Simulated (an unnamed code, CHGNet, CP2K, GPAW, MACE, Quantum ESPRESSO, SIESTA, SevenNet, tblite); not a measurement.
# P6_3/mmc (COD entry) Sr2MgAl3, size series (48 atoms) in Quantum ESPRESSO

How do the settings of Quantum ESPRESSO change the result for P6_3/mmc (COD entry) Sr2MgAl3, size series (48 atoms)? A plane-wave run serves as the yardstick.

Method: the method is named at each step, in Quantum ESPRESSO 7.5.

### Step 1. Set-up

The cell holds 48 atoms: 16 Sr, 8 Mg and 24 Al. Cell: a = 12.740 Å, b = 12.740 Å, c = 10.140 Å, α = 90.0°, β = 90.0°, γ = 120.0°. It derives from Sr2MgAl3 (P6_3/mmc (measured, COD)), repeated 2×2×1. P6_3/mmc (COD entry) Sr2MgAl3 (cell 6.37, 6.37, 10.14, 90, 90, 120), 2 x 2 x 1 conventional cells; every coordinate displaced by a Gaussian of 0.08 Å. Then every atom was moved at random, 0.05 Å r.m.s. a Cartesian component.

The yardstick, on the same geometry:

| Quantity | Value |
| --- | --- |
| method | Kohn-Sham DFT, PBE, PAW, plane waves (unnamed code); cutoff 420 eV, Γ point, fermi-dirac smearing of 0.05 eV; PAW set soft_2 |
| r.m.s. force component | 0.2045 eV/Å |
| longest force | 0.65 eV/Å |
| pressure | -4.074 GPa |
| SCF cycles | 9 |
| time | 6 s on 8 threads of Arm Neoverse V1, shared host |
| CPU time | 42 s |

### Step 2. PBE, sssp-1.3.0-efficiency, 45/360 Ry

Method: Kohn-Sham DFT, PBE, SSSP efficiency 1.3.0 pseudopotentials, plane waves.

The input, pw.in:

```
&control
  calculation = 'scf'
  pseudo_dir = './pseudo'
  outdir = './tmp'
  disk_io = 'none'
  tprnfor = .true.
  tstress = .true.
/
&system
  ibrav = 0
  nat = 48
  ntyp = 3
  ecutwfc = 45
  ecutrho = 360
  nosym = .true.
  occupations = 'smearing'
  smearing = 'fd'
  degauss = 0.003675
/
&electrons
  conv_thr = 2.4e-07
  electron_maxstep = 100
  mixing_beta = 0.2
  mixing_mode = 'local-TF'
  diagonalization = 'david'
/
ATOMIC_SPECIES
Sr 87.620 Sr.upf
Mg 24.305 Mg.upf
Al 26.982 Al.upf
CELL_PARAMETERS angstrom
12.73980 0.00000 0.00000
-6.36990 11.03299 0.00000
0.00000 0.00000 10.14000
ATOMIC_POSITIONS crystal
Sr 0.15814 0.32096 0.05614
Sr 0.33857 0.16790 0.55574
Sr 0.33623 0.16397 0.93315
Sr 0.17735 0.33430 0.43491
Mg 0.98718 0.98241 0.99620
Mg 0.99618 0.99893 0.51338
Al 0.42047 0.32677 0.24321
Al 0.15617 0.07101 0.24075
Al 0.41147 0.08304 0.25327
Al 0.08140 0.16337 0.73382
Al 0.32377 0.40009 0.74597
Al 0.07739 0.42627 0.77064
Sr 0.16329 0.82030 0.05371
Sr 0.33974 0.67770 0.55248
Sr 0.33710 0.66565 0.95561
Sr 0.17096 0.83408 0.43269
Mg 0.01665 0.51217 0.99894
Mg 0.01496 0.49677 0.50169
Al 0.42605 0.82713 0.25080
Al 0.16089 0.57499 0.24506
Al 0.41815 0.58169 0.26356
Al 0.08887 0.67353 0.74091
Al 0.32608 0.91165 0.75627
Al 0.09125 0.91069 0.74522
Sr 0.67907 0.34277 0.05470
Sr 0.83186 0.16500 0.55328
Sr 0.82870 0.15578 0.94475
Sr 0.66431 0.32354 0.43813
Mg 0.50565 0.00284 0.99084
Mg 0.50872 0.00624 0.48408
Al 0.90125 0.32779 0.25686
Al 0.67170 0.06110 0.24138
Al 0.91452 0.08483 0.26375
Al 0.58630 0.16097 0.75168
Al 0.82835 0.40995 0.73050
Al 0.58360 0.40635 0.76106
Sr 0.67043 0.83223 0.05264
Sr 0.82120 0.67403 0.55360
Sr 0.83554 0.65224 0.93776
Sr 0.66615 0.83569 0.45065
Mg 0.49253 0.49142 0.99429
Mg 0.49330 0.49768 0.49678
Al 0.92931 0.83400 0.26554
Al 0.66853 0.57349 0.24851
Al 0.91141 0.59075 0.26363
Al 0.59761 0.66693 0.75474
Al 0.82516 0.91628 0.74972
Al 0.58421 0.91468 0.73541
K_POINTS gamma
```

Started as:

```sh
$ OMP_NUM_THREADS=1 mpirun -np 4 pw.x -in pw.in > output.txt
```

The log of the run:

```text
Program PWSCF
     gamma-point specific algorithms are used
     Parallelization info
     sticks:   dense  smooth     PW     G-vecs:    dense   smooth      PW
     Min        3589    1796    446               277340    98045   12266
     Max        3594    1801    448               277347    98048   12275
     Sum       14365    7195   1789              1109371   392187   49085
     bravais-lattice index     =            0
     lattice parameter (alat)  =      24.0747  a.u.
     unit-cell volume          =    9618.1244 (a.u.)^3
     number of atoms/cell      =           48
     number of atomic types    =            3
     number of electrons       =       248.00
     number of Kohn-Sham states=          149
     kinetic-energy cutoff     =      45.0000  Ry
     charge density cutoff     =     360.0000  Ry
     scf convergence threshold =      2.4E-07
     mixing beta               =       0.2000
     number of iterations used =            8  local-TF  mixing
     Exchange-correlation= SLA  PW   PBX  PBC
                           (   1   4   3   4   0   0   0)
     crystal axes: (cart. coord. in units of alat)
               a(1) = (   1.000000   0.000000   0.000000 )
               a(2) = (  -0.500000   0.866025   0.000000 )
               a(3) = (   0.000000   0.000000   0.795931 )
     reciprocal axes: (cart. coord. in units 2 pi/alat)
               b(1) = (  1.000000  0.577350 -0.000000 )
               b(2) = (  0.000000  1.154701  0.000000 )
               b(3) = (  0.000000 -0.000000  1.256391 )
     PseudoPot. # 1 for Sr:
     Pseudo is Ultrasoft + core correction, Zval = 10.0
     PseudoPot. # 2 for Mg:
     Pseudo is Projector augmented-wave + core cor, Zval =  2.0
     PseudoPot. # 3 for Al:
     Pseudo is Projector augmented-wave + core cor, Zval =  3.0
     atomic species   valence    mass     pseudopotential
     Sr               10.00    87.62000     Sr( 1.00)
     Mg                2.00    24.30500     Mg( 1.00)
     Al                3.00    26.98200     Al( 1.00)
     No symmetry found
   Cartesian axes
     number of k points=     1  Fermi-Dirac smearing, width (Ry)=  0.0037
                       cart. coord. in units 2pi/alat
        k(    1) = (   0.0000000   0.0000000   0.0000000), wk =   2.0000000
     Dense  grid:   554686 G-vectors     FFT dimensions: ( 150, 150, 120)
     Smooth grid:   196094 G-vectors     FFT dimensions: ( 108, 108,  81)
     Initial potential from superposition of free atoms
     starting charge     247.3992, renormalised to     248.0000
     negative rho (up, down):  1.020E+00 0.000E+00
     Starting wfcs are  336 randomized atomic wfcs
     Self-consistent Calculation
     iteration #  1     ecut=    45.00 Ry     beta= 0.20
     Threshold (ethr) on eigenvalues was too large:
     Diagonalizing with lowered threshold
     negative rho (up, down):  1.018E+00 0.000E+00
     total energy              =   -2339.76424573 Ry
     estimated scf accuracy    <       0.90584251 Ry
     iteration #  2     ecut=    45.00 Ry     beta= 0.20
     negative rho (up, down):  1.011E+00 0.000E+00
     total energy              =   -2339.46427518 Ry
     estimated scf accuracy    <       0.72695934 Ry
     iteration #  3     ecut=    45.00 Ry     beta= 0.20
     negative rho (up, down):  1.020E+00 0.000E+00
     total energy              =   -2339.55494958 Ry
     estimated scf accuracy    <       0.06182031 Ry
     iteration #  4     ecut=    45.00 Ry     beta= 0.20
     negative rho (up, down):  1.036E+00 0.000E+00
     total energy              =   -2339.55789520 Ry
     estimated scf accuracy    <       0.02738632 Ry
     iteration #  5     ecut=    45.00 Ry     beta= 0.20
     negative rho (up, down):  1.043E+00 0.000E+00
     total energy              =   -2339.55877375 Ry
     estimated scf accuracy    <       0.00597400 Ry
     iteration #  6     ecut=    45.00 Ry     beta= 0.20
[...]
total energy              =   -2339.56070983 Ry
     estimated scf accuracy    <       0.00295783 Ry
[...]
total energy              =   -2339.56091433 Ry
[...]
iteration # 12     ecut=    45.00 Ry     beta= 0.20
[...]
total energy              =   -2339.56091581 Ry
     estimated scf accuracy    <       0.00000048 Ry
     iteration # 13     ecut=    45.00 Ry     beta= 0.20
[...]
total energy              =   -2339.56091593 Ry
     estimated scf accuracy    <       0.00000028 Ry
     iteration # 14     ecut=    45.00 Ry     beta= 0.20
     negative rho (up, down):  1.052E+00 0.000E+00
     End of self-consistent calculation
          k = 0.0000 0.0000 0.0000 ( 24543 PWs)   bands (ev):
   -30.3862 -30.3792 -30.3579 -30.3533 -30.3497 -30.3238 -30.3128 -30.3064
   -30.2898 -30.2849 -30.2835 -30.2751 -30.2596 -30.2420 -30.1927 -30.1802
   -12.5563 -12.5083 -12.4861 -12.4772 -12.4720 -12.4641 -12.4565 -12.4480
   -12.4466 -12.4372 -12.4338 -12.4286 -12.4207 -12.4140 -12.4111 -12.3943
   -12.3882 -12.3771 -12.3664 -12.3633 -12.3552 -12.3455 -12.3387 -12.3341
   -12.3260 -12.3140 -12.3104 -12.3016 -12.2882 -12.2842 -12.2753 -12.2727
[...]
5.7313   5.7817   5.8065   5.8105   5.8351   5.8523   6.0749   6.1199
     6.1559   6.1695   6.1972   6.2237   6.2494   6.2837   6.3341   6.3635
     6.4263   6.4717   6.4869   6.4987   6.5541   6.6230   6.6610   6.6857
     6.7703   6.7937   6.8361   6.8828   6.8984
     the Fermi energy is     5.8422 ev
!    total energy              =   -2339.56091605 Ry
     estimated scf accuracy    <       0.00000004 Ry
     smearing contrib. (-TS)   =      -0.02673027 Ry
     internal energy E=F+TS    =   -2339.53418578 Ry
     The total energy is F=E-TS. E is the sum of the following terms:
     one-electron contribution =    -363.01807431 Ry
     hartree contribution      =     242.68115145 Ry
     xc contribution           =    -362.75843788 Ry
     ewald contribution        =    -773.99585399 Ry
     one-center paw contrib.   =   -1082.44297105 Ry
     convergence has been achieved in  14 iterations
     negative rho (up, down):  1.052E+00 0.000E+00
     Forces acting on atoms (cartesian axes, Ry/au):
     atom    1 type  1   force =     0.00293433    0.00219647    0.00501081
     atom    2 type  1   force =    -0.00238570   -0.00517392    0.00806098
     atom    3 type  1   force =    -0.00305047   -0.00529111    0.00106791
     atom    4 type  1   force =    -0.01221722   -0.00313543   -0.00413257
     atom    5 type  2   force =     0.00763021    0.00944042   -0.00019640
     atom    6 type  2   force =     0.00267927   -0.00178975   -0.01512885
[...]
atom   46 type  3   force =    -0.01238254   -0.00522527   -0.00327134
     atom   47 type  3   force =     0.00578482   -0.00119556    0.00659948
     atom   48 type  3   force =    -0.00249898    0.00608691    0.00804389
     Total force =     0.095463     Total SCF correction =     0.000309
     Computing stress (Cartesian axis) and pressure
     negative rho (up, down):  1.052E+00 0.000E+00
          total   stress  (Ry/bohr**3)                   (kbar)     P=      -41.07
  -0.00041962  -0.00000268  -0.00000476          -61.73       -0.39       -0.70
  -0.00000268  -0.00042574  -0.00000341           -0.39      -62.63       -0.50
  -0.00000476  -0.00000341   0.00000789           -0.70       -0.50        1.16
     Message from routine punch:
     Nothing written, as per user request (disk_io='none')
```

Banners, paths, timers and routine set-up lines are dropped from the logs unmarked, and long logs keep their key lines alone; longer cuts are marked.

Numbers from this run, and their distance from the reference:

- r.m.s. force component: 0.2045 eV/Å
- r.m.s. difference of force components: 1.264 meV/Å
- longest difference of force vectors: 4.169 meV/Å
- force difference over r.m.s. force: 0.6179 %
- slope of forces against the reference's: 1
- correlation of force components: 1
- pressure: -4.107 GPa
- pressure difference: -0.0323 GPa

Length of the force difference by element (eV/Å):

| element | atoms | mean | most |
| --- | --- | --- | --- |
| Al | 24 | 0.0027 | 0.0042 |
| Mg | 8 | 0.0018 | 0.0023 |
| Sr | 16 | 0.001 | 0.0016 |

Local excerpt of 17 atoms (numbers count through the whole input) about Sr38, which bears the longest force; x, y, z are measured from there.

| atom | x | y | z | distance (Å) | bonds | Fx | Fy | Fz (eV/Å) |
| --- | --- | --- | --- | --- | --- | --- | --- | --- |
| Sr38 | 0.00 | 0.00 | 0.00 | 0.00 | 16 | 0.46 | -0.25 | 0.38 |
| Al43 | 0.36 | 1.76 | -2.92 | 3.43 | 12 | -0.16 | 0.17 | -0.20 |
| Al46 | -2.80 | -0.08 | 2.04 | 3.47 | 12 | -0.32 | -0.13 | -0.08 |
| Al45 | 1.68 | -0.92 | -2.94 | 3.51 | 12 | 0.24 | -0.14 | -0.21 |
| Al44 | -1.30 | -1.11 | -3.09 | 3.54 | 12 | -0.19 | -0.06 | -0.04 |
| Mg6 | 0.16 | 3.58 | -0.41 | 3.61 | 12 | 0.07 | -0.05 | -0.39 |
| Sr40 | -3.01 | 1.78 | -1.04 | 3.65 | 16 | 0.09 | -0.09 | -0.52 |
| Al47 | -1.49 | 2.67 | 1.99 | 3.65 | 12 | 0.15 | -0.03 | 0.17 |
| Mg42 | -3.05 | -1.95 | -0.58 | 3.67 | 12 | 0.22 | -0.02 | 0.23 |
| Al24 | 1.93 | 2.61 | 1.94 | 3.79 | 12 | -0.12 | 0.12 | 0.12 |
| Al35 | 1.77 | -2.91 | 1.79 | 3.85 | 12 | 0.22 | 0.15 | 0.19 |
| Al36 | -1.32 | -2.95 | 2.10 | 3.86 | 12 | -0.12 | 0.17 | -0.31 |
| Al22 | 3.41 | -0.01 | 1.90 | 3.91 | 12 | 0.05 | -0.26 | -0.05 |
| Sr39 | 0.32 | -0.24 | 3.90 | 3.92 | 16 | -0.24 | 0.34 | -0.23 |
| Sr28 | 0.23 | -3.87 | -1.17 | 4.05 | 16 | -0.10 | 0.27 | -0.22 |
| Sr16 | 3.44 | 1.77 | -1.23 | 4.05 | 16 | -0.14 | -0.04 | -0.06 |
| Mg18 | 3.60 | -1.96 | -0.53 | 4.13 | 12 | -0.35 | 0.09 | 0.01 |

Forces lie 0.62 % from the reference's.

### Step 3. PBE, dojo-0.4.1-standard, 80/320 Ry

Method: Kohn-Sham DFT, PBE, PseudoDojo 0.4.1 standard norm-conserving pseudopotentials, plane waves.

The pseudopotential files are exchanged too: ./pseudo now holds the set dojo-sr-pbe-0.4.1-standard.

Changes to pw.in since step 2:

```diff
@@ -12,4 +12,4 @@
   ntyp = 3
-  ecutwfc = 45
-  ecutrho = 360
+  ecutwfc = 80
+  ecutrho = 320
   nosym = .true.
```

The log of the run:

```text
[banner, memory and clock lines left out]
Program PWSCF
     gamma-point specific algorithms are used
     one sub-group per band group will be used
     bravais-lattice index     =            0
     lattice parameter (alat)  =      24.0747  a.u.
     unit-cell volume          =    9618.1244 (a.u.)^3
     number of atoms/cell      =           48
     number of atomic types    =            3
     number of electrons       =       312.00
[... lines left out ...]
     scf convergence threshold =      2.4E-07
[... lines left out ...]
     number of k points=     1  Fermi-Dirac smearing, width (Ry)=  0.0037
[... lines left out ...]
     total energy              =   -2157.31356447 Ry
[... lines left out ...]
     total energy              =   -2157.25681592 Ry
[... lines left out ...]
     total energy              =   -2157.28191044 Ry
[... lines left out ...]
     total energy              =   -2157.28124863 Ry
[... lines left out ...]
     total energy              =   -2157.28124851 Ry
[... lines left out ...]
          k = 0.0000 0.0000 0.0000 ( 58120 PWs)   bands (ev):
   -70.0009 -69.9729 -69.9630 -69.9602 -69.9466 -69.8816 -69.8758 -69.7948
   -36.7724 -36.7699 -36.7642 -36.7446 -36.7419 -36.7406 -36.7388 -36.7378
   -36.7325 -36.7282 -36.7249 -36.7223 -36.7201 -36.7168 -36.7049 -36.6618
[...]
6.6809   6.7262   6.7413   6.7533   6.8084   6.8773   6.9152   6.9400
     7.0246   7.0480   7.0912   7.1376   7.1529   7.1612   7.1936   7.2432
     7.2590   7.2724   7.3242
     the Fermi energy is     6.0964 ev
!    total energy              =   -2157.28124858 Ry
     estimated scf accuracy    <       0.00000005 Ry
     smearing contrib. (-TS)   =      -0.02670053 Ry
     internal energy E=F+TS    =   -2157.25454805 Ry
     The total energy is F=E-TS. E is the sum of the following terms:
     one-electron contribution =   -1199.21224101 Ry
     hartree contribution      =     633.41273692 Ry
     xc contribution           =    -442.49566988 Ry
     ewald contribution        =   -1148.95937408 Ry
     convergence has been achieved in  14 iterations
     Forces acting on atoms (cartesian axes, Ry/au):
     atom    1 type  1   force =     0.00291852    0.00220443    0.00506210
     atom    2 type  1   force =    -0.00239547   -0.00520728    0.00810243
     atom    3 type  1   force =    -0.00303624   -0.00531707    0.00104748
[...]
atom   47 type  3   force =     0.00558778   -0.00132992    0.00658059
     atom   48 type  3   force =    -0.00233763    0.00598839    0.00809539
     Total force =     0.095462     Total SCF correction =     0.000562
     Computing stress (Cartesian axis) and pressure
          total   stress  (Ry/bohr**3)                   (kbar)     P=      -41.28
  -0.00042137  -0.00000267  -0.00000476          -61.99       -0.39       -0.70
  -0.00000267  -0.00042746  -0.00000336           -0.39      -62.88       -0.49
  -0.00000476  -0.00000336   0.00000694           -0.70       -0.49        1.02
     Message from routine punch:
     Nothing written, as per user request (disk_io='none')
```

Compared with the plane-wave run:

```yaml
r_m_s_force_component: 0.2045 eV/Å
r_m_s_difference_of_force_components: 1.82 meV/Å
longest_difference_of_force_vectors: 8.921 meV/Å
force_difference_over_r_m_s_force: 0.8899 %
slope_of_forces_against_the_reference_s: 1
correlation_of_force_components: 1
pressure: -4.128 GPa
pressure_difference: -0.0539 GPa
```

Against the first run (0.62 %), the force difference from the reference is 0.89 %.

### Step 4. The ladder

Differences are against the plane-wave reference, forces as r.m.s. over components; share is that over the reference's r.m.s. force, slope the least-squares factor from reference forces to these. Total energies of different programs have different zeros and aren't compared.

| run | Δ force, r.m.s. (meV/Å) | share (%) | slope | Δ pressure (GPa) | cores | CPU time | memory (GiB) |
| --- | --- | --- | --- | --- | --- | --- | --- |
| reference | - | - | - | - | 8 | 42 s | 1.3 |
| QE PBE, sssp-1.3.0-efficiency, 45/360 Ry | 1.26 | 0.618 | 1.000 | -0.0323 | 4 | - | - |
| QE PBE, dojo-0.4.1-standard, 80/320 Ry | 1.82 | 0.890 | 1.000 | -0.0539 | 4 | - | - |

CPU time is summed over cores on a shared host, where runs went side by side, so it is rough.

### Step 5. Outcome

```
nearest in forces : QE PBE, sssp-1.3.0-efficiency, 45/360 Ry, 0.62 %
```

PBE on plane waves or a grid with other potentials, cutoffs or grids differs from the reference by 0.62 % (QE PBE, sssp-1.3.0-efficiency, 45/360 Ry) to 0.89 % (QE PBE, dojo-0.4.1-standard, 80/320 Ry) of the r.m.s. force; this holds the reference's own error, so differences of a few per cent don't tell which side is nearer the exact PBE result (QE's 45 Ry are 612 eV, against the reference's 420 eV). The potentials hold different valence shells: 312 electrons in the reference, 248 in Quantum ESPRESSO with SSSP; this bears on differences. The reference's stress is far from hydrostatic: its diagonal is -6.1, -6.2, 0.1 GPa, compression counted positive. The reference's pressure of -4.1 GPa says that the cell would shrink at this level of theory. The electronic-structure runs sample only Γ, in a cell whose shortest periodic width is 10 Å, which is coarse for a cell with partly filled levels.

[Also dropped from logs without a mark: logging warnings of Python, and SIESTA's first energy breakdown and zero terms.]

[Logs are printed without paths, hosts, clocks, repeated set-up lines and the standing remarks that a program may print on its own settings, such as how far it seeks lower states.]

[Hosts, paths, dates, database ids (printed as entryN), source tags and the programs' standing remarks are cut or masked in the printed files.]
